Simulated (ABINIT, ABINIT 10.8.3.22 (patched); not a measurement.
# BN (Qingsongite): one start, several treatments of the self-energy

Wanted: the gap of BN (Qingsongite) under several approximations, with cost.

Calculated with ABINIT 10.8.3.22 (patched build); PBE and many-body steps on it, plane waves.

Most raw output is cut from this account.

### Step 1. The structure

Symmetry: F-43m, No. 216, cubic system. The conventional cell has a = 3.615 Å, b = 3.615 Å, c = 3.615 Å, α = 90.00°, β = 90.00°, γ = 90.00°. Nearest to B lie 4 N at 1.57 Å. N has 4 B at 1.57 Å nearest. Farther neighbours and most contacts between anions are not listed.

The cell and positions come from the Crystallography Open Database and are kept as given unless a step says otherwise.

### Step 2. Empty states on the mesh, 6×6×6 mesh, 43 bands

This step: ABINIT 10.8.3.22 (patched build); DFT, PBE, plane waves, norm-conserving pseudopotentials.

The sums over transitions need many empty states on a uniform mesh; this step solves for them.

Input file run.abi:

```
acell 3*1.0 Angstrom
rprim 
  -0.000000000000 1.807500000000 1.807500000000
  1.807500000000 0.000000000000 1.807500000000
  1.807500000000 1.807500000000 -0.000000000000
ntypat 2
znucl 5 7
natom 2
typat 1 2
xred 
  0.000000000000 0.000000000000 0.000000000000
  0.250000000000 0.250000000000 0.250000000000
pp_dirpath "pseudos"
pseudos "B.upf, N.upf"
ecut 36
ngkpt 6 6 6
nshiftk 1
shiftk 0 0 0
kptopt 1
chksymbreak 0
iscf -2
irdden 1
istwfk *1
nband 43
nbdbuf 4
tolwfr 1e-09
nstep 60
prtvol 0
indata_prefix "in"
outdata_prefix "out"
tmpdata_prefix "tmp"
```

On the command line:

```console
> abinit run.abi > log
```

Elapsed: 19 s, on 1 MPI rank of Arm Neoverse N1, shared host; peak memory 0.06 GiB.

This step gave:

```
gap                                                           : 4.535 eV
k of the valence top                                          : 0, 0, 0
k of the conduction bottom                                    : 0.5, 0.5, 0
least direct gap                                              : 8.878 eV
k points computed                                             : 16
lowest point of the top converged band, above the valence top : 98.9300 eV
```

On this mesh the gap is 4.535 eV.

The density comes from a self-consistent run that is not shown.

### Step 3. Screening, 6×6×6 mesh, 39 bands, screening to 152.4 eV

The RPA dielectric matrix is built and inverted for each q.

This step: RPA screening on PBE, plane waves, norm-conserving pseudopotentials.

Changes to run.abi since step 2:

```diff
@@ -20,10 +20,11 @@
 chksymbreak 0
-iscf -2
-irdden 1
 istwfk *1
-nband 43
-nbdbuf 4
-tolwfr 1e-09
-nstep 60
-prtvol 0
+occopt 1
+irdwfk 1
+optdriver 3
+nband 39
+ecuteps 5.6
+inclvkb 2
+awtr 1
+symchi 1
 indata_prefix "in"
```

On the command line:

```console
> abinit run.abi > log
```

It took 29 s on 1 MPI rank; peak memory 0.12 GiB.

This step gave:

- ε∞ with local fields, on this mesh, along the program's q direction: 4.397
- the same without local fields: 4.742
- plasma frequency: 30.56 eV
- plane waves in the screening matrix: 59

Local fields lower ε∞ by 7 %. On a Γ-centred mesh this coarse the value itself is usually too large, while a short band sum pulls it down.

### Step 4. G0W0, Godby-Needs plasmon pole

The self-energy is evaluated for the states that the input lists, and the levels follow from it, in one-shot runs by the linearised quasiparticle equation.

This step: G0W0 on PBE, plane waves, norm-conserving pseudopotentials.

Changes to run.abi since step 3:

```diff
@@ -23,8 +23,17 @@
 irdwfk 1
-optdriver 3
+optdriver 4
 nband 39
+gwcalctyp 0
+ecutsigx 36
+symsigma 1
+nkptgw 2
+kptgw 
+  0.0000000000 0.0000000000 0.0000000000
+  0.5000000000 0.5000000000 0.0000000000
+bdgw 
+  2 7
+  3 6
 ecuteps 5.6
-inclvkb 2
-awtr 1
-symchi 1
+irdscr 1
+ppmodel 1
 indata_prefix "in"
```

On the command line:

```console
> abinit run.abi > log
```

It took 6 s on 1 MPI rank; peak memory 0.12 GiB.

Numbers from this step:

| Property | Result |
| --- | --- |
| G0W0 gap on the points computed | 5.905 eV |
| starting gap on the mesh | 4.535 eV |
| k of the valence top | 0, 0, 0 |
| k of the conduction bottom | 0.5, 0.5, 0 |
| Z at the valence top | 0.829 |
| Z at the conduction bottom | 0.855 |
| least direct G0W0 gap on the computed points | 10.86 eV |

The gap on the mesh goes from 4.54 eV to 5.90 eV, a correction of +1.37 eV.

### Step 5. G0W0, Hybertsen-Louie plasmon pole

Changes to run.abi since step 4:

```diff
@@ -37,3 +37,3 @@
 irdscr 1
-ppmodel 1
+ppmodel 2
 indata_prefix "in"
```

On the command line:

```console
> abinit run.abi > log
```

Wall time 6.7 s (1 MPI rank); peak memory 0.12 GiB.

This step gave:

* G0W0 gap on the points computed: 5.978 eV
* starting gap on the mesh: 4.535 eV
* k of the valence top: 0, 0, 0
* k of the conduction bottom: 0.5, 0.5, 0
* Z at the valence top: 0.854
* Z at the conduction bottom: 0.872
* least direct G0W0 gap on the computed points: 11.02 eV

Against G0W0 in ABINIT (6×6×6 mesh, 39 bands, screening to 152.4 eV, Godby-Needs plasmon pole), the gap moves by +0.073 eV.

### Step 6. G0W0, von der Linden-Horsch plasmon pole

Changes to run.abi since step 5:

```diff
@@ -37,3 +37,3 @@
 irdscr 1
-ppmodel 2
+ppmodel 3
 indata_prefix "in"
```

On the command line:

```console
> abinit run.abi > log
```

It took 4.2 s on 1 MPI rank; peak memory 0.12 GiB.

Numbers from this step:

| Item | Value |
| --- | --- |
| G0W0 gap on the points computed | 5.884 eV |
| starting gap on the mesh | 4.535 eV |
| k of the valence top | 0, 0, 0 |
| k of the conduction bottom | 0.5, 0.5, 0 |
| least direct G0W0 gap on the computed points | 10.90 eV |

Against G0W0 in ABINIT (6×6×6 mesh, 39 bands, screening to 152.4 eV, Godby-Needs plasmon pole), the gap moves by −0.021 eV.

### Step 7. G0W0, Engel-Farid plasmon pole

Changes to run.abi since step 6:

```diff
@@ -37,3 +37,3 @@
 irdscr 1
-ppmodel 3
+ppmodel 4
 indata_prefix "in"
```

On the command line:

```console
> abinit run.abi > log
```

The job ended after 4.2 s (1 MPI rank; peak memory 0.12 GiB).

This step gave:

| Quantity | Value |
| --- | --- |
| G0W0 gap on the points computed | 5.990 eV |
| starting gap on the mesh | 4.535 eV |
| k of the valence top | 0, 0, 0 |
| k of the conduction bottom | 0.5, 0.5, 0 |
| least direct G0W0 gap on the computed points | 10.97 eV |

Against G0W0 in ABINIT (6×6×6 mesh, 39 bands, screening to 152.4 eV, Godby-Needs plasmon pole), the gap moves by +0.085 eV.

### Step 8. One-shot SEX

This step: one-shot SEX on PBE, plane waves, norm-conserving pseudopotentials.

Changes to run.abi since step 7:

```diff
@@ -25,3 +25,3 @@
 nband 39
-gwcalctyp 0
+gwcalctyp 6
 ecutsigx 36
@@ -37,3 +37,2 @@
 irdscr 1
-ppmodel 4
 indata_prefix "in"
```

On the command line:

```console
> abinit run.abi > log
```

Elapsed: 2.9 s, on 1 MPI rank; peak memory 0.09 GiB.

This step gave:

| Quantity | Value |
| --- | --- |
| quasiparticle gap on the points computed | 4.228 eV |
| starting gap on the mesh | 4.535 eV |
| k of the valence top | 0, 0, 0 |
| k of the conduction bottom | 0.5, 0.5, 0 |
| least direct quasiparticle gap on the computed points | 9.792 eV |

Against G0W0 in ABINIT (6×6×6 mesh, 39 bands, screening to 152.4 eV, Godby-Needs plasmon pole), the gap moves by −1.677 eV.

### Step 9. One-shot COHSEX

This step: one-shot COHSEX on PBE, plane waves, norm-conserving pseudopotentials.

Changes to run.abi since step 8:

```diff
@@ -25,3 +25,3 @@
 nband 39
-gwcalctyp 6
+gwcalctyp 7
 ecutsigx 36
```

On the command line:

```console
> abinit run.abi > log
```

Wall time 2.9 s (1 MPI rank); peak memory 0.09 GiB.

Numbers from this step:

| Property | Result |
| --- | --- |
| quasiparticle gap on the points computed | 7.033 eV |
| starting gap on the mesh | 4.535 eV |
| k of the valence top | 0, 0, 0 |
| k of the conduction bottom | 0.5, 0.5, 0 |
| least direct quasiparticle gap on the computed points | 11.83 eV |

Against G0W0 in ABINIT (6×6×6 mesh, 39 bands, screening to 152.4 eV, Godby-Needs plasmon pole), the gap moves by +1.128 eV.

### Step 10. One-shot Hartree-Fock

This step: one-shot Hartree-Fock on PBE, plane waves, norm-conserving pseudopotentials.

Changes to run.abi since step 9:

```diff
@@ -24,4 +24,4 @@
 optdriver 4
-nband 39
-gwcalctyp 7
+nband 8
+gwcalctyp 5
 ecutsigx 36
@@ -35,4 +35,4 @@
   3 6
-ecuteps 5.6
-irdscr 1
+ixc_sigma 40
+fftgw 31
 indata_prefix "in"
```

On the command line:

```console
> abinit run.abi > log
```

Wall time 2.8 s (1 MPI rank); peak memory 0.08 GiB.

This step gave:

| Property | Result |
| --- | --- |
| quasiparticle gap on the points computed | 13.33 eV |
| starting gap on the mesh | 4.535 eV |
| k of the valence top | 0, 0, 0 |
| k of the conduction bottom | 0.5, 0.5, 0 |
| least direct quasiparticle gap on the computed points | 19.12 eV |

Against G0W0 in ABINIT (6×6×6 mesh, 39 bands, screening to 152.4 eV, Godby-Needs plasmon pole), the gap moves by +7.427 eV.

### Step 11. Screening, 6×6×6 mesh, 39 bands, screening to 152.4 eV

This step: RPA screening on PBE, plane waves, norm-conserving pseudopotentials.

Changes to run.abi since step 10:

```diff
@@ -23,16 +23,14 @@
 irdwfk 1
-optdriver 4
-nband 8
-gwcalctyp 5
-ecutsigx 36
-symsigma 1
-nkptgw 2
-kptgw 
-  0.0000000000 0.0000000000 0.0000000000
-  0.5000000000 0.5000000000 0.0000000000
-bdgw 
-  2 7
-  3 6
-ixc_sigma 40
-fftgw 31
+optdriver 3
+nband 39
+ecuteps 5.6
+inclvkb 2
+awtr 1
+symchi 1
+gwcalctyp 2
+nfreqre 16
+freqremax 40 eV
+nfreqim 8
+spmeth 1
+nomegasf 120
 indata_prefix "in"
```

On the command line:

```console
> abinit run.abi > log
```

Wall time 37 s (1 MPI rank); peak memory 0.13 GiB.

Numbers from this step:

* ε∞ with local fields, on this mesh, along the program's q direction: 4.404
* the same without local fields: 4.750
* plasma frequency: 30.56 eV
* plane waves in the screening matrix: 59

### Step 12. G0W0, contour deformation

This step: G0W0 on PBE, plane waves, norm-conserving pseudopotentials.

Changes to run.abi since step 11:

```diff
@@ -23,14 +23,16 @@
 irdwfk 1
-optdriver 3
+optdriver 4
 nband 39
+gwcalctyp 2
+ecutsigx 36
+symsigma 1
+nkptgw 2
+kptgw 
+  0.0000000000 0.0000000000 0.0000000000
+  0.5000000000 0.5000000000 0.0000000000
+bdgw 
+  2 7
+  3 6
 ecuteps 5.6
-inclvkb 2
-awtr 1
-symchi 1
-gwcalctyp 2
-nfreqre 16
-freqremax 40 eV
-nfreqim 8
-spmeth 1
-nomegasf 120
+irdscr 1
 indata_prefix "in"
```

On the command line:

```console
> abinit run.abi > log
```

Elapsed: 5 s, on 1 MPI rank; peak memory 0.14 GiB.

Numbers from this step:

- G0W0 gap on the points computed: 5.967 eV
- starting gap on the mesh: 4.535 eV
- k of the valence top: 0, 0, 0
- k of the conduction bottom: 0.5, 0.5, 0
- least direct G0W0 gap on the computed points: 10.91 eV

Against G0W0 in ABINIT (6×6×6 mesh, 39 bands, screening to 152.4 eV, Godby-Needs plasmon pole), the gap moves by +0.062 eV.

### Step 13. Screening, 6×6×6 mesh, 39 bands, screening to 152.4 eV

This step: RPA screening on PBE, plane waves, norm-conserving pseudopotentials.

Changes to run.abi since step 12:

```diff
@@ -23,16 +23,11 @@
 irdwfk 1
-optdriver 4
+optdriver 3
 nband 39
-gwcalctyp 2
-ecutsigx 36
-symsigma 1
-nkptgw 2
-kptgw 
-  0.0000000000 0.0000000000 0.0000000000
-  0.5000000000 0.5000000000 0.0000000000
-bdgw 
-  2 7
-  3 6
 ecuteps 5.6
-irdscr 1
+inclvkb 2
+awtr 1
+symchi 1
+gwcalctyp 1
+nfreqre 0
+nfreqim 16
 indata_prefix "in"
```

On the command line:

```console
> abinit run.abi > log
```

Elapsed: 57 s, on 1 MPI rank; peak memory 0.12 GiB.

Numbers from this step:

- ε∞ with local fields, on this mesh, along the program's q direction: 4.397
- the same without local fields: 4.742
- plasma frequency: 30.56 eV
- plane waves in the screening matrix: 59

### Step 14. G0W0, analytic continuation

This step: G0W0 on PBE, plane waves, norm-conserving pseudopotentials.

Changes to run.abi since step 13:

```diff
@@ -23,11 +23,18 @@
 irdwfk 1
-optdriver 3
+optdriver 4
 nband 39
+gwcalctyp 1
+ecutsigx 36
+symsigma 1
+nkptgw 2
+kptgw 
+  0.0000000000 0.0000000000 0.0000000000
+  0.5000000000 0.5000000000 0.0000000000
+bdgw 
+  2 7
+  3 6
 ecuteps 5.6
-inclvkb 2
-awtr 1
-symchi 1
-gwcalctyp 1
-nfreqre 0
-nfreqim 16
+irdscr 1
+nomegasi 12
+omegasimax 25 eV
 indata_prefix "in"
```

On the command line:

```console
> abinit run.abi > log
```

Run time: 5.8 s. Hardware: 1 MPI rank; peak memory 0.13 GiB.

Numbers from this step:

```yaml
g0w0_gap_on_the_points_computed: 5.953 eV
starting_gap_on_the_mesh: 4.535 eV
k_of_the_valence_top: 0, 0, 0
k_of_the_conduction_bottom: 0.5, 0.5, 0
least_direct_g0w0_gap_on_the_computed_points: 10.92 eV
```

Against G0W0 in ABINIT (6×6×6 mesh, 39 bands, screening to 152.4 eV, Godby-Needs plasmon pole), the gap moves by +0.048 eV.

### Step 15. The runs together

Times are wall times on 1 MPI rank of Arm Neoverse N1, shared host, good to a factor of about two. A run's time includes the screening step that it read.

| run | mesh | bands | screening cutoff (eV) | DFT gap (eV) | gap on the mesh (eV) | direct (eV) | ε∞ used | time |
| --- | --- | --- | --- | --- | --- | --- | --- | --- |
| G0W0, Godby-Needs plasmon pole | 6×6×6 | 39 | 152.4 | 4.535 | 5.905 | 10.862 | 4.40 | 35 s |
| G0W0, Hybertsen-Louie plasmon pole | 6×6×6 | 39 | 152.4 | 4.535 | 5.978 | 11.024 | 4.40 | 36 s |
| G0W0, von der Linden-Horsch plasmon pole | 6×6×6 | 39 | 152.4 | 4.535 | 5.884 | 10.897 | 4.40 | 34 s |
| G0W0, Engel-Farid plasmon pole | 6×6×6 | 39 | 152.4 | 4.535 | 5.990 | 10.967 | 4.40 | 34 s |
| one-shot SEX | 6×6×6 | 39 | 152.4 | 4.535 | 4.228 | 9.792 | 4.40 | 32 s |
| one-shot COHSEX | 6×6×6 | 39 | 152.4 | 4.535 | 7.033 | 11.833 | 4.40 | 32 s |
| one-shot Hartree-Fock | 6×6×6 | - | - | 4.535 | 13.332 | 19.120 | - | 2.8 s |
| G0W0, contour deformation | 6×6×6 | 39 | 152.4 | 4.535 | 5.967 | 10.914 | 4.40 | 42 s |
| G0W0, analytic continuation | 6×6×6 | 39 | 152.4 | 4.535 | 5.953 | 10.919 | 4.40 | 62 s |

### Step 16. What came out

| Quantity | Value |
| --- | --- |
| G0W0, Godby-Needs plasmon pole | 5.905 eV |
| G0W0, Hybertsen-Louie plasmon pole | 5.978 eV |
| G0W0, von der Linden-Horsch plasmon pole | 5.884 eV |
| G0W0, Engel-Farid plasmon pole | 5.990 eV |
| one-shot SEX | 4.228 eV |
| one-shot COHSEX | 7.033 eV |
| one-shot Hartree-Fock | 13.332 eV |
| G0W0, contour deformation | 5.967 eV |
| G0W0, analytic continuation | 5.953 eV |
| known limits | not at the basis limit; coarse k mesh |

In words: G0W0, Hybertsen-Louie plasmon pole: +0.073 eV against G0W0, Godby-Needs plasmon pole. G0W0, von der Linden-Horsch plasmon pole: −0.021 eV against G0W0, Godby-Needs plasmon pole. G0W0, Engel-Farid plasmon pole: +0.085 eV against G0W0, Godby-Needs plasmon pole. One-shot SEX: −1.677 eV against G0W0, Godby-Needs plasmon pole. One-shot COHSEX: +1.128 eV against G0W0, Godby-Needs plasmon pole. One-shot Hartree-Fock: +7.427 eV against G0W0, Godby-Needs plasmon pole. G0W0, contour deformation: +0.062 eV against G0W0, Godby-Needs plasmon pole. G0W0, analytic continuation: +0.048 eV against G0W0, Godby-Needs plasmon pole. Bare exchange alone opens the gap to 13.33 eV; against G0W0, correlation takes back 7.43 eV. Static COHSEX lies above G0W0: it lacks the factor Z and overstates the Coulomb hole of the filled states. Bands and cutoff are finite, so the gap is not at the basis limit. The miss can reach some tenths of an eV and take either sign; the mesh is an error of its own. In the G0W0 runs levels were corrected at 2 k points alone, so a gap called «on the mesh» is the least over those, and an edge elsewhere would be missed. The 6×6×6 mesh is coarse for this cell, which bears on the long-range parts of exchange and screening.

[Paths, hosts, dates, memory and timing lines, banners, echoed tables and standing remarks are left out of the program output.]

[Logs are printed without paths, hosts, clocks, repeated set-up lines and the standing remarks that a program may print on its own settings, such as how far it seeks lower states.]

[Runs of the session that timed out or met a known fault of the program may be left out.]

[Hosts, paths, dates, database ids (printed as entryN), source tags and the programs' standing remarks are cut or masked in the printed files.]

[G0W0 gaps are taken among the corrected bands and points alone; a level outside them can change the order at an edge.]

[Where the unnamed code stands beside ABINIT at settings called matched, ABINIT's density can come from a denser mesh and the files from another edition; pairs whose starting gaps differed by over 0.03 eV were left out, so agreement reads better than it is.]
